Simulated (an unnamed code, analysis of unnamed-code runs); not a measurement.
**MgB2C2 (Pnnm):Mg_i (−1), core-level shifts**

Aim: core-level binding energies of the atoms next to Mg_i in MgB2C2 (Pnnm), against far atoms. Model: a cell of 60 host atoms with 1 Mg put in, relaxed beforehand.

Program: the unnamed code. Level of theory: plane-wave PAW DFT, PBEsol; single point of a charged defect supercell with a full core hole on one atom; PAW set soft_1. Results are calculated unless marked as measured.

## Step 1: Set-up

The cell holds 61 atoms: 13 Mg, 24 B and 24 C. Cell: a = 8.528 Å, b = 8.528 Å, c = 8.298 Å, α = 90.0°, β = 90.0°, γ = 65.6°. It derives from MgB2C2 (space group Pnnm). Nearest the centre at fractional (0.250, 0.750, 0.196): Mg61 at 0.24 Å, B29 at 2.12 Å, B31 at 2.12 Å, C14 at 2.13 Å, C16 at 2.14 Å, B9 at 2.43 Å, B11 at 2.43 Å, C37 at 2.48 Å. The cell carries charge −1.

The cell's shortest repeat is 8.3 Å.

## Step 2: A core hole on one atom

The cell is charged (−1), so each hole is a run of its own, at one more unit of charge.

Contents of core.qm1_M1.Mg_a/input.yaml:

```yaml
crystal:
  lattice:
    - [4.61713647, 7.17054466, 0.0]
    - [-4.61713647, 7.17054466, 0.0]
    - [0.0, 0.0, 8.29776874]
  atoms:
    - { symbol: Mg, position: [0.01207791224, 0.48835976521, 0.16702787637] }
    - { symbol: Mg, position: [0.48682651008, 0.0129287071, 0.16703094687] }
    - { symbol: Mg, position: [-0.03530484563, 0.02026543865, -0.00448806499] }
    - { symbol: Mg, position: [0.53421308646, 0.4810144585, -0.00447501377] }
    - { symbol: B, position: [0.31946886753, 0.42094487737, 0.1669979713] }
    - { symbol: B, position: [0.79826833034, 0.91038383346, 0.16699681768] }
    - { symbol: B, position: [0.17944195872, 0.08033954999, 0.16699290894] }
    - { symbol: B, position: [0.70064480273, 0.59090501668, 0.16699282228] }
    - { symbol: B, position: [0.42476538878, 0.8109750812, -0.00368600167] }
    - { symbol: B, position: [0.91217119048, 0.31309512534, -0.0005289753] }
    - { symbol: B, position: [0.07414597724, 0.69031648474, -0.0036856023] }
    - { symbol: B, position: [0.58674275708, 0.18819805433, -0.00052939169] }
    - { symbol: C, position: [-0.01242419, 0.22443809829, 0.16699424793] }
    - { symbol: C, position: [0.50670206558, 0.72736555162, 0.1670044131] }
    - { symbol: C, position: [0.51134713152, 0.27685960698, 0.16699430878] }
    - { symbol: C, position: [0.99221570074, 0.77392679265, 0.16700296521] }
    - { symbol: C, position: [0.23017281265, 0.50115348263, 0.00036950641] }
    - { symbol: C, position: [0.71442498448, -0.01115622231, -0.0004446671] }
    - { symbol: C, position: [0.26873945473, 1.00013509088, 0.0003673] }
    - { symbol: C, position: [0.78447805554, 0.51244173004, -0.00044701923] }
    - { symbol: Mg, position: [0.0104417264, 0.49004972744, 0.50058260304] }
    - { symbol: Mg, position: [0.48846483111, 0.01127299072, 0.50057883577] }
    - { symbol: Mg, position: [-0.03533306904, 0.02029482721, 0.33846690169] }
    - { symbol: Mg, position: [0.53424922706, 0.48099807249, 0.33846598004] }
    - { symbol: B, position: [0.31596368671, 0.42080647766, 0.49986981161] }
    - { symbol: B, position: [0.80039209171, 0.90967107938, 0.50150372108] }
    - { symbol: B, position: [0.18295818674, 0.08049084916, 0.49986490807] }
    - { symbol: B, position: [0.69851753674, 0.59162324437, 0.50149911481] }
    - { symbol: B, position: [0.42469744687, 0.81094151669, 0.33766716977] }
    - { symbol: B, position: [0.91212276357, 0.31307663015, 0.33451186886] }
    - { symbol: B, position: [0.07421305227, 0.69035014866, 0.33766556535] }
    - { symbol: B, position: [0.58680089415, 0.18822008127, 0.33451004255] }
    - { symbol: C, position: [-0.01224792158, 0.22274724157, 0.50037499153] }
    - { symbol: C, position: [0.50214362464, 0.72585357058, 0.50144535344] }
    - { symbol: C, position: [0.51118466545, 0.27856159728, 0.50037747187] }
    - { symbol: C, position: [0.99676947086, 0.77544345433, 0.50144381512] }
    - { symbol: C, position: [0.23022356498, 0.50113592534, 0.33358989021] }
    - { symbol: C, position: [0.71446688, -0.01117463328, 0.3344188273] }
    - { symbol: C, position: [0.26868428073, 1.00014850862, 0.33358699787] }
    - { symbol: C, position: [0.7844404152, 0.51246047598, 0.33441897055] }
    - { symbol: Mg, position: [0.01047949751, 0.48996562777, 0.83335903717] }
    - { symbol: Mg_a, position: [0.48842581623, 0.01134661772, 0.83336047489] }
    - { symbol: Mg, position: [-0.00557358675, -0.00201353157, 0.66701201591] }
    - { symbol: Mg, position: [0.50448454219, 0.50332797604, 0.66701486351] }
    - { symbol: B, position: [0.31592224235, 0.42077522243, 0.83409866495] }
    - { symbol: B, position: [0.80035703891, 0.90967105041, 0.83247614603] }
    - { symbol: B, position: [0.18299786212, 0.08052111635, 0.8341003998] }
    - { symbol: B, position: [0.6985486117, 0.59162480034, 0.8324795492] }
    - { symbol: B, position: [0.42008260177, 0.81253685161, 0.66700312769] }
    - { symbol: B, position: [0.91401495904, 0.31243096197, 0.66699613115] }
    - { symbol: B, position: [0.07883410763, 0.68876522, 0.66700304832] }
    - { symbol: B, position: [0.58491307992, 0.18886832334, 0.66699664922] }
    - { symbol: C, position: [-0.01227201593, 0.22271662714, 0.83360281291] }
    - { symbol: C, position: [0.5021460301, 0.72583260745, 0.83254242158] }
    - { symbol: C, position: [0.5111946732, 0.27857994292, 0.83359986755] }
    - { symbol: C, position: [0.99676590655, 0.77546544944, 0.8325445673] }
    - { symbol: C, position: [0.22671338845, 0.49701591739, 0.66699385032] }
    - { symbol: C, position: [0.71444918421, -0.00863588538, 0.66699821635] }
    - { symbol: C, position: [0.27220198774, 1.0042831749, 0.66699157552] }
    - { symbol: C, position: [0.78446502478, 0.50993297087, 0.66699671196] }
    - { symbol: Mg, position: [0.24945708997, 0.75063524937, 0.16700023975] }
basis:
  ecutwfc: 420
  xc_grid: 2
hamiltonian:
  xc: pbesol
  pseudopotentials:
    kind: paw
    core_hole: { Mg_a: "1s" }
    paw: { folder: soft_1 }
    xc_functional: pbe
kpoints:
  mp_grid: { grid: [1, 1, 1] }
magnetization:
  spin_polarized: true
  initial_magnetization: 1
  spin_locking: { lock_magnetization: hard }
scf:
  occupations: { method: fermi_dirac, width: 0.01 }
  max_iter: 60
output: {}
```

On the command line:

```sh
$ dft run input.yaml --threads 4 --pin off --max-ram 7536MiB --backend cpu --events-out ev --progress --plain --runs-dir out
```

Numbers of over 12 decimals in the logs are rounded to 6 here.

Log:

```text
[... repeated set-up lines and file paths are left out, and long positions are rounded to six places ...]
Engine: dft, aarch64-unknown-linux-gnu
Pseudopotentials: kind: paw
Pseudopotential: Mg, paw, valence charge 10, recommended cutoff 420 eV (normal), soft_1/Mg.paw
Pseudopotential: B, paw, valence charge 3, recommended cutoff 420 eV (normal), soft_1/B.paw
Pseudopotential: C, paw, valence charge 4, recommended cutoff 420 eV (normal), soft_1/C.paw
Pseudopotential: Mg_a, paw, valence charge 11, recommended cutoff 420 eV (normal), soft_1/Mg.paw, 1s core hole on 1 atom (core spin parallel to the valence's): core energy change +1665.677650 eV an atom, in the total energy; [...]
Several datasets of one element share the cell: Mg, Mg_a
Functional definition: PBEsol
  exchange = pbesol_x
  correlation = pbesol_c
Crystal: 61 atoms, lattice volume = 549.435 Å³
Basis set: ecut = 420 eV, 10723 PW (Γ), exchange–correlation on 120×120×120 points (8 copies of the dense FFT grid, shifted against one another)
Bands: 211, of which v1, the nominal top of the filled ones, is band 150 counted from 1 (149 counted from 0)
Symmetry: 1 space group operations
Space group: P1 (ITA 1), of the structure as read, at distance tolerance 8.2e-5 Å
Magnetic group: BNS 1.1 (UNI 1), of the structure as read, at distance tolerance 8.2e-5 Å
k-points: 1
Non-local potential: Mg, projectors of the file, l = 0: 3, l = 1: 2, l = 2: 1
Non-local potential: B, projectors of the file, l = 0: 2, l = 1: 2, l = 2: 1
Non-local potential: C, projectors of the file, l = 0: 2, l = 1: 2, l = 2: 1
Non-local potential: Mg_a, projectors of the file, l = 0: 3, l = 1: 2, l = 2: 1
PAW form: soft (Blöchl's): semilocal exchange-correlation on the pseudo side does not see the compensation charge
PAW frozen core: Mg, regenerated for the run's functional, and the local potential with it (the file was generated under x = pbe(κ = 0.804, μ = 0.219515), c = pbe(β = 0.066725))
PAW frozen core: B, regenerated for the run's functional, and the local potential with it (the file was generated under x = pbe(κ = 0.804, μ = 0.219515), c = pbe(β = 0.066725))
PAW frozen core: C, regenerated for the run's functional, and the local potential with it (the file was generated under x = pbe(κ = 0.804, μ = 0.219515), c = pbe(β = 0.066725))
PAW frozen core: Mg_a, regenerated for the run's functional, and the local potential with it (the file was generated under x = pbe(κ = 0.804, μ = 0.219515), c = pbe(β = 0.066725))
PAW one-centre angular grid: Mg, 110 points (default); XC on 64 Gauss nodes
PAW one-centre angular grid: B, 110 points (default); XC on 64 Gauss nodes
PAW one-centre angular grid: C, 110 points (default); XC on 64 Gauss nodes
PAW one-centre angular grid: Mg_a, 110 points (default); XC on its mesh's 2469 points in the sphere
Initial density: superposition of atomic densities (chi_scale 0.1, normalization cell, long waves kept (reshape's long-wave potential 0.14 eV rms))
Starting moments: Σ|m| = 1 μB on 61 of 61 sites
Initial wavefunctions: pseudopotential atomic-orbital guess
Functional: x = pbesol(κ = 0.804, μ = 0.123457), c = pbesol(β = 0.046)
SCF iter   1: F=—  HF=-33174.748402 eV  |F-HF|=—  |Δ(HF+E_count)|=         —  Δρ=5.25e-2 (↑5.11e-2 ↓5.25e-2)  dr2=7.37e1  dr2_m=1.94e-2  M=1.000 μB ∫|m|=1.010 μB  β_m=0.30  ethr=3.10e-3  ⟨swp⟩=7.0  Hψ=1937  notcnv=0  defer=20
preconditioner: auto → Resta (q_TF=auto, 2.465 Å⁻¹)  ε∞=3.9  [insulator: Δε(μ)=0.027 eV  Ē_g=12.962 eV  σ=0.010 eV  W_gap=0.59  n_scr=148 (ndim 8)  ℏωp=22.1 eV  f_vac=0.000  D(μ)=32.74/eV (n_scr^D=330)  ε∞_Penn≈3.9]
spin=Collinear: Resta preconditioning applied to the charge; magnetization (m = ρ↑ − ρ↓) channel mixes plain (no charge-response kernel on spin).
SCF iter   2: F=—  HF=-33160.440548 eV  |F-HF|=—  |Δ(HF+E_count)|=    1.43e1  Δρ=3.42e-2 (↑3.33e-2 ↓3.42e-2)  dr2=3.07e1  dr2_m=1.50e-2  M=1.000 μB ∫|m|=1.024 μB  β_m=0.55  ethr=3.10e-3  ⟨swp⟩=2.5  Hψ=680  notcnv=0  defer=109
SCF iter   3: F=—  HF=-33150.099361 eV  |F-HF|=—  |Δ(HF+E_count)|=    1.03e1  Δρ=6.60e-3 (↑6.31e-3 ↓6.60e-3)  dr2=1.07e0  dr2_m=3.03e-3  M=1.000 μB ∫|m|=1.128 μB  β_m=0.64  ethr=3.10e-3  ⟨swp⟩=3.0  Hψ=533  notcnv=0  defer=109
SCF iter   4: F=—  HF=-33149.802202 eV  |F-HF|=—  |Δ(HF+E_count)|=   2.97e-1  Δρ=1.76e-3 (↑1.76e-3 ↓1.73e-3)  dr2=1.05e-1  dr2_m=8.56e-4  M=1.000 μB ∫|m|=1.165 μB  β_m=0.69  ethr=3.59e-4  ⟨swp⟩=3.5  Hψ=646  notcnv=0  defer=104
SCF iter   5: F=—  HF=-33149.797010 eV  |F-HF|=—  |Δ(HF+E_count)|=   5.19e-3  Δρ=7.37e-4 (↑7.37e-4 ↓7.36e-4)  dr2=1.79e-2  dr2_m=1.25e-4  M=1.000 μB ∫|m|=1.180 μB  β_m=0.79  ethr=3.51e-5  ⟨swp⟩=3.0  Hψ=493  notcnv=0  defer=104
SCF iter   6: F=—  HF=-33149.799026 eV  |F-HF|=—  |Δ(HF+E_count)|=   2.02e-3  Δρ=2.25e-4 (↑2.21e-4 ↓2.25e-4)  dr2=1.95e-3  dr2_m=8.16e-6  M=1.000 μB ∫|m|=1.192 μB  β_m=0.80  ethr=5.99e-6  ⟨swp⟩=3.0  Hψ=482  notcnv=0  defer=104
SCF iter   7: F=—  HF=-33149.799299 eV  |F-HF|=—  |Δ(HF+E_count)|=   2.73e-4  Δρ=7.85e-5 (↑7.56e-5 ↓7.85e-5)  dr2=1.57e-4  dr2_m=8.48e-7  M=1.000 μB ∫|m|=1.196 μB  β_m=0.90  ethr=6.53e-7  ⟨swp⟩=2.0  Hψ=466  notcnv=0  defer=104
SCF iter   8: F=—  HF=-33149.799373 eV  |F-HF|=—  |Δ(HF+E_count)|=   7.35e-5  Δρ=2.81e-5 (↑2.81e-5 ↓2.64e-5)  dr2=3.29e-5  dr2_m=4.70e-8  M=1.000 μB ∫|m|=1.197 μB  β_m=0.84  ethr=5.26e-8  ⟨swp⟩=2.0  Hψ=509  notcnv=0  defer=104
SCF iter   9: F=—  HF=-33149.799568 eV  |F-HF|=—  |Δ(HF+E_count)|=   1.95e-4  Δρ=6.93e-6 (↑6.45e-6 ↓6.93e-6)  dr2=1.36e-6  dr2_m=4.66e-9  M=1.000 μB ∫|m|=1.197 μB  β_m=0.88  ethr=1.10e-8  ⟨swp⟩=2.0  Hψ=533  notcnv=0  defer=104
SCF iter  10: F=—  HF=-33149.799568 eV  |F-HF|=—  |Δ(HF+E_count)|=   3.60e-7  Δρ=2.62e-6 (↑2.62e-6 ↓2.60e-6)  dr2=2.31e-7  dr2_m=1.23e-9  M=1.000 μB ∫|m|=1.197 μB  β_m=0.82  ethr=4.55e-10  ⟨swp⟩=2.0  Hψ=511  notcnv=0  defer=104
SCF iter  11: F=-33149.799568 eV  HF=-33149.799568 eV  |F-HF|=4.53e-9  |Δ(HF+E_count)|=   2.59e-9  Δρ=7.40e-7 (↑7.16e-7 ↓7.40e-7)  dr2=1.20e-8  dr2_m=1.04e-10  M=1.000 μB ∫|m|=1.197 μB  ethr=3.34e-11  ⟨swp⟩=3.0  Hψ=731  notcnv=0
SCF 1 converged in 11 iterations: F = -33149.799568 eV  dr2 = 1.20e-8
  greatest PAW one-centre occupation: 1.001 electrons in one spin orbital (limit 2), on the Mg atom at site 41 (counted from 0), in its partial waves of l = 1
SCF converged after 11 iterations
Stability checked in part: among states of this total moment the steps that led to this state did not find it unstable. No probe was made; neither looks for a lower state of another moment (fixed_total_moment; see scf.lower_state_search)
Magnetization: 1.0000 μB (150.0000 up, 149.0000 down)
Absolute magnetization: 1.2277 μB (∫|ρ↑−ρ↓|, with the PAW one-centre terms)
Spin contamination: 0.0032 ħ² per cell (⟨S²⟩ above its minimum at these occupations)
Per-site moments (μB) at R_I (Å): [(0.00346061, 0.959474), (0.00341272, 0.959473), (0.00118432, 0.931745), [... 58 left out ...]
Free energy (F): -33149.799568 eV
Harris-Foulkes:  -33149.799568 eV  (|F-HF|=4.53e-9)
Internal energy: -33149.799546 eV  (E = F + TS)
E sigma→0 (E₀):  -33149.799557 eV
Entropy (-TS):   -0.000023 eV (-0.000 meV/atom)
Fermi energy:    9.607955 (↑ 9.823250, ↓ 9.605425) eV
--- Per-component energies (eV) ---
  E_band       = -4054.144310
  E_kinetic    = 4227.555462
  E_local      = -24942.248977  (includes V_loc(G=0)·N_el)
  E_nonlocal   = 3080.506419
  E_hartree    = 8491.733582
  E_xc         = -2271.331067
  E_vxc        = -2788.682244  (∫ρ·V_xc dr)
  E_paw        = -7696.572753  (= ΣΔE_a)
  E_vpaw       = -614.741003  (= ΣTr[D̂ρ^β])
  E_aug_tail   = 0.001044  (compensation charges beyond the density's cutoff)
  E_ewald      = -15706.686725
  E_core_change = 1667.243471  (= ΣΔE_core)
  E_smearing   = -0.000023  (= −TS)
  E_closure    = -0.000000  (closes the sum)
  Σ components = -33149.799568   (vs F -33149.799568, Δ=0.00e0)
```

It took 6.8 s on 4 threads of Arm Neoverse V1, shared host; peak memory 0.94 GiB.

## Step 3: The other atoms

The same input with the label on another atom. Differences of total energies between atoms of one element are shifts of the binding energy; the hole's own image term cancels, but its interaction with the images of the charged defect depends on where it sits, and is left in.

```tsv
atom	shell	distance (Å)	shift from the farthest atom (eV)	time
B29	1s	2.12	-0.23	8 s
B9	1s	2.43	-0.23	8 s
B50	1s	5.92	+0.00	10 s
C14	1s	2.13	+0.55	6.9 s
C37	1s	2.48	+0.34	7.3 s
C58	1s	5.71	+0.00	6.6 s
Mg61	1s	0.24	-0.38	6.9 s
Mg42	1s	4.68	+0.00	6.8 s
```

## Step 4: Summary of results

| Property | Result |
| --- | --- |
| shift of C 1s on C14, 2.1 Å from the centre | +0.55 eV |
| shift of Mg 1s on Mg61, 0.2 Å from the centre | -0.38 eV |
| shift of C 1s on C37, 2.5 Å from the centre | +0.34 eV |
| shift of B 1s on B29, 2.1 Å from the centre | -0.23 eV |

**Reading.** The largest shift is +0.55 eV, on C14: a higher binding energy, as for an atom that has lost valence charge or screens less. Total-energy differences hold the final-state screening. The far atom is only some ångströms off, so it stands for the bulk roughly; holes see their images. Keep in mind: sampling at the zone centre alone can move energies of charged and open-shell states by tenths of an eV or more in cells of this size; the images are only 8.3 Å apart; PBEsol makes the gap too small and tends to spread out bound carriers.

[Logs are printed without paths, hosts, clocks, repeated set-up lines and the standing remarks that a program may print on its own settings, such as how far it seeks lower states.]

[Hosts, paths, dates, database ids (printed as entryN), source tags and the programs' standing remarks are cut or masked in the printed files.]

[For some hosts the program warned that the k-mesh of the response run may be too coarse for force constants and the static dielectric constant; such warnings are not shown here.]
